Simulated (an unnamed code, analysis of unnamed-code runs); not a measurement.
# Al_H in AlH3 (R-3c), charge +2, part 2 of 2

Wanted: the geometry of Al_H at charge +2 in AlH3 (R-3c), and the states that it brings. We take a cell of 64 host atoms with 1 H taken out and 1 Al put in.

unnamed code; plane-wave PAW DFT, r2SCAN; relaxation and single points of a defect supercell at fixed charge in a uniform background.

So far: The structure; Geometry, r2SCAN.

## Step 3: Single point on the relaxed structure

Level of this step: plane-wave PAW DFT, r2SCAN; single point of a charged defect supercell on the structure relaxed with r2SCAN; PAW set soft_1 (unnamed code).

The relaxed structure is kept and the sampling changed to a 2×2×2 shifted mesh. This run also reports how far each state near the gap is spread.

The sampling is now a 2×2×2 shifted mesh.

qp2.point/input.yaml reads:

```yaml
crystal:
  checkpoint: "../qp2.relax_smeared.run"
  host: checkpoint
total_charge: 2
basis:
  ecutwfc: 500
  xc_grid: 2
hamiltonian:
  xc: r2scan
  pseudopotentials: { kind: paw, paw: { folder: soft_1 } }
kpoints:
  mp_grid: { grid: [2, 2, 2], shift: [0.5, 0.5, 0.5] }
scf:
  occupations: { method: fermi_dirac, width: 0.01 }
  max_iter: 80
output:
  forces: true
  eigenvalues: true
  charged_corrections:
    epsilon: [5.03, 5.03, 5.22]
    static_epsilon: [11.55, 11.55, 14.49]
    defect_position: [0.375, 0.561265, 0.688735]
  eigenstates: { localisation: true }
  populations: true
  band_densities: [{ bands: [v1, v1] }, { bands: [c1, c1] }]
  write_density: true
  write_potential: true
  volumetric_format: npy
checkpoint:
  read: "../qp2.relax_smeared.run"
  write: "../qp2.point.run"
  compress: false
  write_wavefunctions: false
  write_every: 100000
```

Run with:

```bash
> dft run input.yaml --threads 4 --pin off --max-ram 7536MiB --backend cpu --events-out ev --progress --plain --runs-dir out
```

Numbers of over 12 decimals in the logs are rounded to 6 here.

Output:

```text
[...]
crystal.checkpoint: the structure is that of <dir>, a `relax` run, at its step 14: its result, under r2scan at a charge of 2 e; 64 atoms read, 0 with a starting moment; crystal.structure_sha256 for this input is
[...]
Crystal: 64 atoms, lattice volume = 533.133 Å³
Basis set: ecut = 500 eV, 13517 PW (Γ), exchange–correlation on 144×144×144 points (8 copies of the dense FFT grid, shifted against one another)
Bands: 112, of which v1, the nominal top of the filled ones, is band 48 counted from 1 (47 counted from 0)
Symmetry: 1 space group operations
[...]
k-points: 4 of 8 (time reversal used)
[...]
SCF iter   6: F=-9946.378285 eV  HF=-9946.378285 eV  |F-HF|=7.82e-11  |Δ(HF+E_count)|=   3.76e-8  Δρ=9.01e-7  dr2=6.36e-9  dr2_τ=1.21e-10  ethr=9.98e-11  ⟨swp⟩=6.0  Hψ=1748  notcnv=0
SCF 1 converged in 6 iterations: F = -9946.378285 eV  dr2 = 6.36e-9
[...]
SCF converged after 6 iterations
Free energy (F): -9946.378285 eV
[...]
Internal energy: -9946.378285 eV  (E = F + TS)
E sigma→0 (E₀):  -9946.378285 eV
Fermi energy:    3.539392 eV
[...]
--- Forces (eV/Å), atoms counted from 1 ---
  atom   1  Al     0.03325906    -0.01869363     0.00217620
  atom   2  Al    -0.00861475    -0.00340527     0.00198333
  [... 10 atoms left out ...]
  atom  13  H     -0.08087962     0.01606539    -0.01331062
  [... 9 atoms left out ...]
  atom  23  H      0.01410860     0.09143235    -0.09985533
  [... 1 atom left out ...]
  atom  25  Al    -0.04685341     0.04121655     0.02944511
  [... 1 atom left out ...]
  atom  27  H     -0.08293738    -0.04893309    -0.03305709
  atom  28  Al    -0.03494453    -0.01755559    -0.16058880
  atom  29  H     -0.08877037     0.02466455     0.07666548
  [... 1 atom left out ...]
  atom  31  H      0.09066674     0.03797977     0.04568452
  atom  32  H      0.07265438    -0.01350482     0.00322382
  [... 10 atoms left out ...]
  atom  43  H     -0.01667516    -0.07674102     0.01804585
  [... 14 atoms left out ...]
  atom  58  Al    -0.01110537     0.04670037    -0.01904571
  [... 6 atoms left out ...]
  max |Σ_I F_I| component: 1.08e-4 eV/Å
[...]
F Makov-Payne    = n/a  (the rows are of the electrons' constant alone; dft place-levels tells what screens the charge)
[...]
--- Band table (eV) ---
[...]
[... further k-points left out ...]
--- Löwdin populations: 64 sites ---
  site symbol       q [e]
     0     Al      2.1499
     1     Al      2.1614
  [... 10 atoms left out ...]
    12      H      1.1818
  [... 9 atoms left out ...]
    22      H      1.2220
  [... 1 atom left out ...]
    24     Al      2.3101
  [... 1 atom left out ...]
    26      H      1.2349
    27     Al      2.4871
    28      H      1.2302
  [... 1 atom left out ...]
    30      H      1.2271
    31      H      1.2207
  [... 10 atoms left out ...]
    42      H      1.2257
  [... 14 atoms left out ...]
    57     Al      2.2773
  [... 6 atoms left out ...]
  spilling = 0.009654 (of n_electrons = 96.000000)
--- Band densities, each state counted as filled ---
  window                                       electrons  max residual (eV)  cut levels
  bands: [v1, v1]                               2.000000             3.4e-9           0
  bands: [c1, c1]                               2.000000             3.4e-5           0
```

Wall time 28 s (4 threads of Arm Neoverse V1, shared host); peak memory 1.9 GiB.

Reading the cycles: dr2 is the Hartree energy of the density residual (eV), the measure of convergence; HF is the Harris–Foulkes estimate of the energy, which meets the free energy F at convergence.

Under r2SCAN at a 2×2×2 shifted mesh the largest force component on this structure is 0.16 eV/Å, so it isn't at rest in these settings.

From eigenstates.tsv, first k-point; energies on the run's zero. The participation number counts the atoms that a state is spread over, of 64; bands count from 0.

```csv
spin,band,energy (eV),occupation,participation,largest share on,share
both,42,0.615,2.00,37.9,H43,0.06
both,43,0.674,2.00,32.5,H59,0.08
both,44,0.780,2.00,27.6,H36,0.11
both,45,1.051,2.00,28.3,H39,0.08
both,46,1.098,2.00,26.1,H46,0.07
both,47,2.317,2.00,12.5,Al28,0.21
both,48,4.673,0.00,44.7,Al9,0.04
both,49,5.212,0.00,41.9,Al28,0.07
both,50,5.490,0.00,53.8,Al25,0.04
both,51,5.606,0.00,57.2,Al18,0.03
both,52,5.854,0.00,51.7,H15,0.04
```

Under r2SCAN at the first k-point of a 2×2×2 shifted mesh, the highest filled state is spread over 12 of 64 atoms, and the lowest empty one, 2.36 eV above it, is spread over 45 of 64 atoms.

Löwdin populations of the atoms near the centre, and their excess over far atoms of the same element, which can also hold differences between inequivalent host sites (the log counts sites from 0):

```csv
atom,distance from the centre (Å),electrons,excess
Al28,1.54,2.487,0.332
Al25,1.65,2.310,0.155
Al58,1.74,2.277,0.122
H29,2.34,1.230,-0.003
H23,2.37,1.222,-0.011
H13,2.38,1.182,-0.051
H27,2.39,1.235,0.002
H43,2.43,1.226,-0.008
```

Smooth density of the highest filled band in the ab plane at fractional z = 0.689, through the centre, with atoms of Al and H within 0.45 Å of it.

Values in Å⁻³, 13 rows by 16 columns, each cell a mean:
```
0.00 0.00 0.00 0.00 0.00 0.00 0.00 0.00 0.00 0.00 0.00 0.00 0.00 0.00 0.00 0.00
0.00 0.00 0.00 0.00 0.00 0.00 0.00 0.00 0.00 0.00 0.00 0.00 0.00 0.00 0.00 0.00
0.00 0.00 0.00 0.00 0.00 0.00 0.01 0.01 0.00 0.00 0.00 0.00 0.00 0.00 0.00 0.00
0.00 0.00 0.00 0.01 0.03 0.02 0.01 0.00 0.00 0.00 0.00 0.00 0.00 0.00 0.00 0.00
0.00 0.00 0.00 0.02 0.08 0.11 0.06 0.01 0.00 0.00 0.00 0.00 0.00 0.00 0.00 0.00
0.00 0.00 0.00 0.01 0.07 0.15 0.15 0.06 0.01 0.00 0.00 0.00 0.00 0.00 0.01 0.00
0.00 0.00 0.00 0.00 0.02 0.11 0.17 0.12 0.03 0.00 0.00 0.00 0.00 0.00 0.00 0.00
0.00 0.00 0.00 0.00 0.00 0.01 0.05 0.07 0.03 0.00 0.00 0.00 0.00 0.00 0.00 0.00
0.00 0.00 0.00 0.00 0.01 0.02 0.02 0.01 0.00 0.00 0.01 0.01 0.00 0.00 0.00 0.00
0.00 0.00 0.00 0.00 0.00 0.03 0.05 0.03 0.01 0.00 0.01 0.01 0.00 0.00 0.00 0.00
0.00 0.00 0.00 0.00 0.00 0.00 0.01 0.01 0.01 0.00 0.00 0.00 0.00 0.00 0.00 0.00
0.00 0.00 0.00 0.00 0.00 0.00 0.00 0.00 0.00 0.00 0.00 0.00 0.00 0.01 0.01 0.00
0.00 0.00 0.00 0.00 0.00 0.00 0.00 0.00 0.00 0.00 0.00 0.00 0.00 0.01 0.02 0.01
```
Columns run along a (9.4 Å), rows up along b (9.4 Å). Atoms in or near the plane, at fractional coordinates: Al at (0.24, 0.24), H at (0.38, 0.04), H at (0.43, 0.31), Al at (0.26, 0.74), Al at (0.77, 0.26), H at (0.88, 0.07), Al at (0.75, 0.76), H at (0.88, 0.56), H at (0.94, 0.81).

Smooth density of the lowest empty band in the ab plane at fractional z = 0.689, through the centre, with atoms of Al and H within 0.45 Å of it.

Values in units of 1e-2 Å⁻³, 13 rows by 16 columns, each cell a mean:
```
0.1 0.1 0.2 0.2 0.1 0.2 0.6 0.5 0.1 0.2 0.4 0.4 0.1 0.1 0.4 0.4
0.2 0.1 0.5 0.7 0.5 0.1 0.2 0.4 0.2 0.2 0.7 0.9 0.6 0.2 0.1 0.3
0.1 0.1 0.5 0.8 0.8 0.6 0.3 0.2 0.1 0.1 0.4 0.6 0.6 0.6 0.3 0.1
0.1 0.0 0.1 0.7 1.0 1.1 0.8 0.2 0.1 0.0 0.1 0.3 0.5 0.7 0.5 0.2
0.0 0.0 0.0 0.2 0.6 1.1 0.9 0.4 0.1 0.0 0.0 0.0 0.2 0.4 0.4 0.1
0.0 0.0 0.0 0.1 0.1 0.2 0.3 0.2 0.1 0.1 0.0 0.0 0.0 0.1 0.2 0.1
0.0 0.1 0.2 0.2 0.2 0.5 0.8 0.4 0.1 0.2 0.2 0.1 0.1 0.1 0.2 0.1
0.1 0.2 1.0 1.5 0.8 0.4 1.4 1.5 0.4 0.3 0.9 0.9 0.4 0.1 0.2 0.2
0.1 0.1 0.8 2.0 2.8 1.7 0.5 1.2 0.8 0.2 1.0 1.6 1.0 0.6 0.2 0.2
0.1 0.1 0.2 0.6 1.3 2.7 1.5 0.3 0.4 0.1 0.3 1.1 0.9 0.8 0.6 0.2
0.1 0.1 0.0 0.1 0.4 1.3 1.5 0.5 0.1 0.1 0.0 0.3 0.7 0.8 0.6 0.2
0.0 0.0 0.1 0.0 0.1 0.3 0.5 0.3 0.1 0.0 0.0 0.0 0.1 0.3 0.4 0.1
0.0 0.0 0.1 0.1 0.1 0.5 0.7 0.2 0.1 0.1 0.1 0.0 0.1 0.3 0.5 0.2
```
Columns run along a (9.4 Å), rows up along b (9.4 Å). Atoms in or near the plane, at fractional coordinates: Al at (0.24, 0.24), H at (0.38, 0.04), H at (0.43, 0.31), Al at (0.26, 0.74), Al at (0.77, 0.26), H at (0.88, 0.07), Al at (0.75, 0.76), H at (0.88, 0.56), H at (0.94, 0.81).

Electrostatic potential energy in the ab plane at fractional z = 0.689, through the centre, with atoms of Al and H within 0.45 Å of it. With pseudopotentials it is smooth inside the atoms' cores, unlike the true potential.

Ten even steps from '0' (-14 eV) to '9' (8 eV), each cell a mean:
```
99999999987789999899998888
99988889998888988778899888
89876457899888887534688888
99874001578899986200157789
99984022147789997303204558
99986124215689998612511568
99998511104789999851100578
99999863115799999986323689
99999987667899999998755789
99999999888999999999951379
99999998889999999999971049
99999998777899999999997358
99999888655689999889998888
89888888754568898777889888
88875567765567887533478888
98862013665567887400026889
99861121252378888503512678
99973165035468998721640468
99986124116789999862110268
99998620015899999987411478
99999875346899999999854689
99999998525899999999940289
99999999600599999999971049
99999999850389999999997468
```
Columns run along a (9.4 Å; values clipped at the 3rd and 97th percentile), rows up along b (9.4 Å). Atoms in or near the plane, at fractional coordinates: Al at (0.24, 0.24), H at (0.38, 0.04), H at (0.43, 0.31), Al at (0.26, 0.74), Al at (0.77, 0.26), H at (0.88, 0.07), Al at (0.75, 0.76), H at (0.88, 0.56), H at (0.94, 0.81).

From the caveats of place-levels on the r2SCAN run of this state at a 2×2×2 shifted mesh, each cut to its opening words:

- charge +2: it parts from the run at its places by a charge that spreads by about 2.3 Å along one vector (1.3 Å or more is wide), by its potential at epsilon [5.03, 5.03, [...]
- charge +2: its alignment with the host at atomic sites is doubtful: the cell is too small to show whether the defect's potential has decayed: take a larger one
- charge +2: its alignment with the host at atomic sites is doubtful: the bonds of the host's hydrogens, which are not read, differ in the charged cell from the host's by [...]
- charge +2: the host's ions (past the first shell or, of a walk that freed a part, those that it held) aren't shown at rest: they stand up to 0.270 Å off their sites, 0.44 [...]
- charge +2: its sublattices stand up to 0.0311 Å off the host's, which by the two runs' forces adds about +0.06 eV to its energy against the host's, and moves the band [...]

## Step 4: Outcome

```yaml
charge: +2
total_moment: none, the run has no spin polarisation
energy_gained_in_the_first_finished_relaxation_of_this_state_as_set_up: 16.91 eV, from the randomly displaced start
largest_displacement_from_the_ideal_sites: 1.53 Å
neighbours_of_al28: H 1.75, H 1.76, H 1.81, H 1.84, H 1.94, Al 2.58 Å
move_of_al28_off_its_site: 1.53 Å
highest_filled_state_at_the_first_k_point: spread over 12 of 64 atoms
lowest_empty_state_at_the_first_k_point: 2.36 eV above it, spread over 45 of 64 atoms
```

In words: At charge +2 the cell relaxes by 16.91 eV from its start (a figure that depends in part on that start) in its first finished relaxation; after the last one (r2SCAN) atoms stand up to 1.53 Å from the ideal sites; at the first k-point the highest filled state is spread over 12 of 64 atoms and the lowest empty one lies 2.36 eV above it. place-levels (r2SCAN) holds charge +2 at 0 μB, and puts (+2/+1) at 3.08 eV (with band filling) above the valence top, with a gap of 3.05 eV. The energy fell by 16.905 eV from the randomly displaced start; against the sites as typed, Al28 ends farthest off, by 1.53 Å, once the mean shift is taken out. Al28 ends 1.54 Å from where it was put, so the defect's name tells the start alone. Against a neutral run at the same places, place-levels reads the difference in charge as wide (2.25 Å where it is widest against the cell, wide from 1.26 Å); the carrier so read can be that of either run. What this leaves open: the images are only 8.9 Å apart; r2SCAN makes the gap too small and tends to spread out bound carriers; force components of up to 0.16 eV/Å remain in a run at the final settings.

[Logs are printed without paths, hosts, clocks, repeated set-up lines and the standing remarks that a program may print on its own settings, such as how far it seeks lower states.]

[Hosts, paths, dates, database ids (printed as entryN), source tags and the programs' standing remarks are cut or masked in the printed files.]

[A defect's name tells the site on which it was built; relaxed atoms can leave that site.]

[For some hosts the program warned that the k-mesh of the response run may be too coarse for force constants and the static dielectric constant; such warnings are not shown here.]
